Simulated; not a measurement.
## Cost against accuracy in the optics of Rh

Settings are changed, step by step, from a base run on Rh. The cell comes from an older database entry, whose edges can differ from later determinations, mostly by under a per cent.

Main program and level: unnamed code; DFT, PBE, plane-wave PAW, default files, scalar-relativistic, independent-particle optical response without local fields.

The database entry behind the starting cell differs from later determinations by our own check (an axis about 0.2 % short against later determinations), so it need not match the best structure at ambient conditions.

### Step 1. The starting structure

It takes space group Fm-3m (No. 225, cubic). Conventional cell: a = 3.796 Å, b = 3.796 Å, c = 3.796 Å, α = 90.00°, β = 90.00°, γ = 90.00°. Nearest to Rh lie 12 Rh at 2.68 Å.

### Step 2. Spectrum

The spectrum is a sum over vertical transitions between filled and empty bands at the fixed density, so many empty bands are needed.

File input.yaml:

```yaml
crystal:
  lattice:
    - [0.0, 1.89785, 1.89785]
    - [1.89785, 0.0, 1.89785]
    - [1.89785, 1.89785, 0.0]
  atoms:
    - { symbol: Rh, position: [0.0, 0.0, 0.0] }
kpoints:
  mp_grid: { grid: [13, 13, 13] }
scf:
  occupations: { method: fermi_dirac, width: 0.05 }
hamiltonian:
  xc: pbe
  pseudopotentials: { kind: paw }
output:
  optics:
    e_range: [0, 20]
    de: 0.05
    sigma: 0.1
    drude_damping: 0.05
    nscf_kmesh: { grid: [16, 16, 16] }
    bands: { spectra_wanted_up_to: 20 }
```

Run with:

```
$ dft run input.yaml --threads 4 --pin off --max-ram 8192MiB --backend cpu --events-out ev --progress --plain --runs-dir out
```

Numbers of over 12 decimals in the logs are rounded to 6 here.

What it wrote:

```text
[...]
Crystal: 1 atoms, lattice volume = 13.671 Å³
Basis set: ecut = 420 eV, 283 PW (Γ)
Bands: 13, of which v1, the nominal top of the filled ones, is band 9 counted from 1 (8 counted from 0)
[...]
Space group: Fm-3m (ITA 225), of the structure as read, at distance tolerance 2.4e-5 Å
k-points: 84 of 2197
[...]
SCF 1 converged in 8 iterations: F = -6402.887597 eV  dr2 = 2.06e-13
[...]
SCF converged after 8 iterations
Free energy (F): -6402.887597 eV
[...]
Fermi energy:    22.551514 eV
[...]
(head of the table of spectra)
# intraband_term = drude
# n_periodic_directions = 3
# eps1_interband_at_0(xx yy zz xy xz yz) = 313.532170 313.532170 313.532170 -0.000000 -0.000000 -0.000000
# eps1_interband_at_0_completed(xx yy zz) = 313.627694 313.627694 313.627694
# k_sum = mesh_cells
# eps2_relative_error = 0.0023
# drude_weight_relative_error = 0.0015
# eps1_interband_at_0_relative_error = 0.0037
# f_sum_interband_n_eff(xx yy zz) = 10.734792 10.734792 10.734792
# f_sum_interband_n_eff_momentum_only(xx yy zz) = 6.603358 6.603358 6.603358
# fermi_ev = 22.556620
# fermi_mp_grid = 16 16 16
# fermi_mp_shift = 0 0 0
# occupation_method = fermi_dirac
# smearing_width_ev = 5e-2
# drude_damping_ev = 5e-2
# drude_plasma_energy_squared_ev2(xx yy zz xy xz yz) = 102.227815 102.227815 102.227815 0.000000 0.000000 -0.000000
# drude_plasma_energy_ev(xx yy zz) = 10.110777 10.110777 10.110777
# f_sum_intraband_n_eff(xx yy zz) = 1.013608 1.013608 1.013608
# f_sum_n_eff(xx yy zz) = 11.748401 11.748401 11.748401 of n_electrons = 17.000000
```

The job ended after 7.8 s (4 threads of Arm Neoverse V2, shared host; peak memory 0.92 GiB).

Read-outs, printed or worked out from the files:

| Quantity | Value |
| --- | --- |
| centre of weight of the strongest loss peak in the window | 8.741 eV |
| Drude plasma energy, first axis | 10.11 eV |
| bands summed | 20 |
| spectra valid up to | 35.98 eV |
| program's estimate of the k-sum error in Im epsilon | 0.23 % |
| electrons in the f-sum | 11.75 |

Im ε, any direction against photon energy; read off at these points:

photon energy (eV), Im ε, any direction and a bar:
```
     0.50        128 ##############################
     1.00         66 ###############
     1.50         50 ############
     2.00         26 ######
     2.50         18 ####
     3.00         18 ####
     3.50         10 ##
     4.00          5 #
     4.50          4 #
     5.00          4 #
     5.50          3 
     6.00          3 #
     6.50          2 
     7.00          2 
     7.50          2 
     8.00          1 
     8.50          1 
     9.00          1 
     9.50          1 
    10.00          2 
    10.50          2 
    11.00          3 
    11.50          3 
    12.00          2 
    12.50          2 
    13.00          2 
    13.50          2 
    14.00          2 
    14.50          2 
    15.00          2 
    15.50          2 
    16.00          2 
    16.50          2 
    17.00          2 
    17.50          2 
    18.00          3 
    18.50          3 
    18.75          5 #
    19.00          4 #
    19.50          4 #
    20.00          5 #
```

The Im ε, any direction has a distinct peak at 18.8 eV. 

### Step 3. Functional LDA

The cell stays as it is, so only the potential changes with the functional.

This step: DFT, LDA, plane-wave PAW, default files, scalar-relativistic, independent-particle optical response without local fields.

input.yaml, as its differences from that of step 2:

```diff
@@ -12,3 +12,3 @@
 hamiltonian:
-  xc: pbe
+  xc: lda
   pseudopotentials: { kind: paw }
```

What it wrote:

```text
[...]
Crystal: 1 atoms, lattice volume = 13.671 Å³
Basis set: ecut = 420 eV, 283 PW (Γ)
Bands: 13, of which v1, the nominal top of the filled ones, is band 9 counted from 1 (8 counted from 0)
[...]
k-points: 84 of 2197
[...]
SCF 1 converged in 7 iterations: F = -6278.641491 eV  dr2 = 3.53e-12
[...]
SCF converged after 7 iterations
Free energy (F): -6278.641491 eV
[...]
Fermi energy:    22.227785 eV
[...]
(head of the table of spectra)
# intraband_term = drude
# n_periodic_directions = 3
[...]
# eps1_interband_at_0_completed(xx yy zz) = 292.416542 292.416542 292.416542
# k_sum = mesh_cells
# eps2_relative_error = 0.0023
# drude_weight_relative_error = 0.0020
# eps1_interband_at_0_relative_error = 0.0039
# f_sum_interband_n_eff(xx yy zz) = 10.761524 10.761524 10.761524
# f_sum_interband_n_eff_momentum_only(xx yy zz) = 6.636284 6.636284 6.636284
# fermi_ev = 22.231682
# fermi_mp_grid = 16 16 16
# fermi_mp_shift = 0 0 0
# occupation_method = fermi_dirac
# smearing_width_ev = 5e-2
# drude_damping_ev = 5e-2
[...]
# drude_plasma_energy_ev(xx yy zz) = 10.121617 10.121617 10.121617
# f_sum_intraband_n_eff(xx yy zz) = 1.015783 1.015783 1.015783
# f_sum_n_eff(xx yy zz) = 11.777307 11.777307 11.777307 of n_electrons = 17.000000
```

Run time: 7.9 s. Hardware: 4 threads; peak memory 0.91 GiB.

Numbers from this step:

```
centre of weight of the strongest loss peak in the window : 8.697 eV
Drude plasma energy, first axis                           : 10.12 eV
spectra valid up to                                       : 35.91 eV
electrons in the f-sum                                    : 11.78
```

The runs together. Table of Im ε by photon energy; read off at these points:

```csv
photon energy (eV),base run,functional LDA
0.50,128,130
1.00,66.3,66.8
1.50,50.2,50.3
2.00,26.4,26.3
2.50,18.4,18.3
3.00,18.2,17.9
3.50,9.70,10.9
4.00,4.64,4.74
4.50,4.07,4.08
5.00,3.67,3.76
5.50,3.04,2.97
6.00,3.33,3.47
6.50,2.35,2.44
7.00,1.89,1.95
7.50,1.65,1.70
8.00,1.45,1.50
8.50,1.26,1.30
9.00,1.18,1.24
9.50,1.38,1.54
10.00,1.96,2.14
10.50,2.21,2.31
11.00,2.57,2.75
11.50,2.69,2.71
12.00,2.46,2.46
12.50,2.28,2.39
13.00,2.34,2.36
13.50,2.24,2.23
14.00,2.27,2.25
14.50,2.25,2.25
15.00,2.23,2.22
15.50,2.19,2.18
16.00,2.17,2.17
16.50,2.28,2.25
17.00,2.31,2.26
17.50,2.31,2.26
18.00,2.59,2.54
18.50,2.89,2.81
18.75,5.08,5.00
18.80,5.01,5.03
19.00,4.05,4.05
19.50,4.10,4.07
20.00,4.69,4.64
```

The Drude plasma energy along the first axis stays at 10.1 eV and the centre of weight of the strongest loss peak goes from 8.74 to 8.70 eV, at about the same cost.

### Step 4. Functional r2SCAN

Against step 2, at the same geometry, the functional and the cutoff change.

One rung up from the GGA: a meta-GGA.

This step: DFT, r2SCAN, plane-wave PAW, default files, scalar-relativistic, independent-particle optical response without local fields.

input.yaml, as its differences from that of step 3:

```diff
@@ -12,3 +12,3 @@
 hamiltonian:
-  xc: lda
+  xc: r2scan
   pseudopotentials: { kind: paw }
```

Total energies of two functionals don't compare. The cutoff isn't typed and follows the default for these files.

What it wrote:

```text
[...]
Crystal: 1 atoms, lattice volume = 13.671 Å³
Basis set: ecut = 500 eV, 331 PW (Γ), exchange–correlation on 80×80×80 points (64 copies of the dense FFT grid, shifted against one another)
Bands: 13, of which v1, the nominal top of the filled ones, is band 9 counted from 1 (8 counted from 0)
[...]
k-points: 84 of 2197
[...]
SCF 1 converged in 8 iterations: F = -6415.280583 eV  dr2 = 3.64e-12
[...]
SCF converged after 8 iterations
Free energy (F): -6415.280583 eV
[...]
Fermi energy:    22.359851 eV
[...]
(head of the table of spectra)
# intraband_term = drude
# n_periodic_directions = 3
[...]
# eps1_interband_at_0_completed(xx yy zz) = 354.431962 354.431962 354.431962
# k_sum = mesh_cells
# eps2_relative_error = 0.0022
# drude_weight_relative_error = 0.0028
# eps1_interband_at_0_relative_error = 0.0051
# f_sum_interband_n_eff(xx yy zz) = 11.156802 11.156802 11.156802
# f_sum_interband_n_eff_momentum_only(xx yy zz) = 6.342378 6.342378 6.342378
# fermi_ev = 22.366029
# fermi_mp_grid = 16 16 16
# fermi_mp_shift = 0 0 0
# occupation_method = fermi_dirac
# smearing_width_ev = 5e-2
# drude_damping_ev = 5e-2
[...]
# drude_plasma_energy_ev(xx yy zz) = 10.346492 10.346492 10.346492
# f_sum_intraband_n_eff(xx yy zz) = 1.061420 1.061420 1.061420
# f_sum_n_eff(xx yy zz) = 12.218222 12.218222 12.218222 of n_electrons = 17.000000
```

Elapsed: 9.5 s, on 4 threads; peak memory 0.96 GiB; 35 s of CPU time.

This step gave:

* main peak of the optical conductivity above 1 eV, first axis: 19.64 eV
* centre of weight of the strongest loss peak in the window: 9.129 eV
* Drude plasma energy, first axis: 10.35 eV
* spectra valid up to: 37.65 eV
* program's estimate of the k-sum error in Im epsilon: 0.22 %
* electrons in the f-sum: 12.22

The runs together. Table of Im ε by photon energy; read off at these points:

```csv
photon energy (eV),base run,functional r2SCAN
0.50,128,122
1.00,66.3,62.9
1.50,50.2,50.0
2.00,26.4,30.7
2.50,18.4,18.7
3.00,18.2,17.4
3.50,9.70,12.5
4.00,4.64,4.88
4.50,4.07,3.85
5.00,3.67,4.17
5.50,3.04,3.02
6.00,3.33,3.41
6.50,2.35,2.48
7.00,1.89,1.90
7.50,1.65,1.63
8.00,1.45,1.45
8.50,1.26,1.29
9.00,1.18,1.12
9.50,1.38,1.07
10.00,1.96,1.23
10.50,2.21,1.73
11.00,2.57,2.03
11.50,2.69,2.33
12.00,2.46,2.55
12.50,2.28,2.30
13.00,2.34,2.08
13.50,2.24,2.18
14.00,2.27,2.12
14.50,2.25,2.14
15.00,2.23,2.15
15.50,2.19,2.14
16.00,2.17,2.10
16.50,2.28,2.07
17.00,2.31,2.19
17.50,2.31,2.19
18.00,2.59,2.21
18.50,2.89,2.28
18.75,5.08,2.45
19.00,4.05,2.49
19.50,4.10,3.86
19.65,4.42,4.97
20.00,4.69,3.89
```

The Drude plasma energy along the first axis goes from 10.1 to 10.3 eV and the centre of weight of the strongest loss peak goes from 8.74 to 9.13 eV, at about the same cost.

### Step 5. Spin-orbit coupling

Spin-orbit coupling splits p, d and f bands, most on heavy atoms, and doubles the states to solve for.

This step: DFT, PBE, plane-wave PAW, default files, with spin-orbit coupling, independent-particle optical response without local fields.

input.yaml, as its differences from that of step 4:

```diff
@@ -12,4 +12,7 @@
 hamiltonian:
-  xc: r2scan
-  pseudopotentials: { kind: paw }
+  xc: pbe
+  pseudopotentials: { kind: paw_fr }
+magnetization:
+  noncollinear: true
+  spin_orbit: true
 output:
```

What it wrote:

```text
[...]
Crystal: 1 atoms, lattice volume = 13.671 Å³
Basis set: ecut = 420 eV, 283 PW (Γ)
Bands: 26, of which v1, the nominal top of the filled ones, is band 17 counted from 1 (16 counted from 0)
[...]
k-points: 84 of 2197
[...]
SCF 1 converged in 8 iterations: F = -6404.698321 eV  dr2 = 5.93e-13
[...]
SCF converged after 8 iterations
Magnetization: |M| = 0.0000 μB,  M = (+0.0000, +0.0000, +0.0000) μB
[...]
Free energy (F): -6404.698321 eV
[...]
Fermi energy:    22.567937 eV
[...]
(head of the table of spectra)
# intraband_term = drude
# n_periodic_directions = 3
[...]
# eps1_interband_at_0_completed(xx yy zz) = 237.279193 237.279193 237.279193
# k_sum = mesh_cells
# eps2_relative_error = 0.0072
# drude_weight_relative_error = 0.0106
# eps1_interband_at_0_relative_error = 0.0142
# f_sum_interband_n_eff(xx yy zz) = 10.593083 10.593083 10.593083
# f_sum_interband_n_eff_momentum_only(xx yy zz) = 6.545090 6.545090 6.545090
# fermi_ev = 22.570142
# fermi_mp_grid = 16 16 16
# fermi_mp_shift = 0 0 0
# occupation_method = fermi_dirac
# smearing_width_ev = 5e-2
# drude_damping_ev = 5e-2
[...]
# drude_plasma_energy_ev(xx yy zz) = 9.820029 9.820029 9.820029
# f_sum_intraband_n_eff(xx yy zz) = 0.956151 0.956151 0.956151
# f_sum_n_eff(xx yy zz) = 11.549235 11.549235 11.549235 of n_electrons = 17.000000
```

Run time: 23 s. Hardware: 4 threads; peak memory 1.6 GiB.

Read-outs, printed or worked out from the files:

| Quantity | Value |
| --- | --- |
| centre of weight of the strongest loss peak in the window | 8.743 eV |
| Drude plasma energy, first axis | 9.820 eV |
| bands summed | 39 |
| spectra valid up to | 36.01 eV |
| program's estimate of the k-sum error in Im epsilon | 0.72 % |
| electrons in the f-sum | 11.55 |

The runs together. Im ε against photon energy; read off at these points:

```csv
photon energy (eV),base run,spin-orbit coupling
1.0,66.3,67.8
2.0,26.4,26.7
3.0,18.2,18.0
4.0,4.64,4.75
5.0,3.67,3.74
6.0,3.33,3.39
7.0,1.89,1.90
8.0,1.45,1.46
9.0,1.18,1.18
10.0,1.96,1.98
11.0,2.57,2.51
12.0,2.46,2.48
13.0,2.34,2.34
14.0,2.27,2.28
15.0,2.23,2.24
16.0,2.17,2.18
17.0,2.31,2.32
18.0,2.59,2.63
18.8,5.01,4.80
19.0,4.05,3.94
20.0,4.69,5.24
```

The Drude plasma energy along the first axis goes from 10.1 to 9.82 eV and the centre of weight of the strongest loss peak stays at 8.74 eV, at 3.0 times the base run's time.

### Step 6. The ladder

Times are for 4 threads of Arm Neoverse V2, shared host. Results by setting:

```csv
no.,run,"Drude plasma energy, first axis (eV)",centre of weight of the strongest loss peak in the window (eV),time,memory (GiB)
1,spectrum,10.11,8.741,7.8 s,0.92
2,functional LDA,10.12,8.697,7.9 s,0.91
3,functional r2SCAN,10.35,9.129,9.5 s,0.96
4,spin-orbit coupling,9.820,8.743,23 s,1.6
```

### Step 7. What came out

```
Drude plasma energy, first axis                                       : 10.1 eV
centre of weight of the strongest loss peak in the window, first axis : 8.74 eV
```

What this shows: The Drude plasma energy along the first axis moves most in “spin-orbit coupling” (-3 %) and “functional r2SCAN” (+2 %). It changes by under 1 % in “functional LDA”. Along x the bare Drude plasma energy is 10.1 eV; Re ε first rises through zero at 8.74 eV. Across the runs of step 6 the Drude plasma energy, first axis runs from 9.82 eV (spin-orbit coupling) to 10.3 eV (functional r2SCAN), while the wall time spans a factor of 3.0. In the base run ε includes the program's bounded estimate of what the bands above those summed add. The carriers' damping of 0.05 eV is typed, not computed; at 0.8 eV the carriers give 14 % of Im ε along the first axis; the rest comes from the sum over bands, which at low energy also holds close bands and the noise of the mesh. The Fermi-Dirac width of 0.05 eV acts as an electron temperature of 580 K in the carriers' term.

[Logs are printed without paths, hosts, clocks, repeated set-up lines and the standing remarks that a program may print on its own settings, such as how far it seeks lower states.]

[Hosts, paths, dates, database ids (printed as entryN), source tags and the programs' standing remarks are cut or masked in the printed files.]
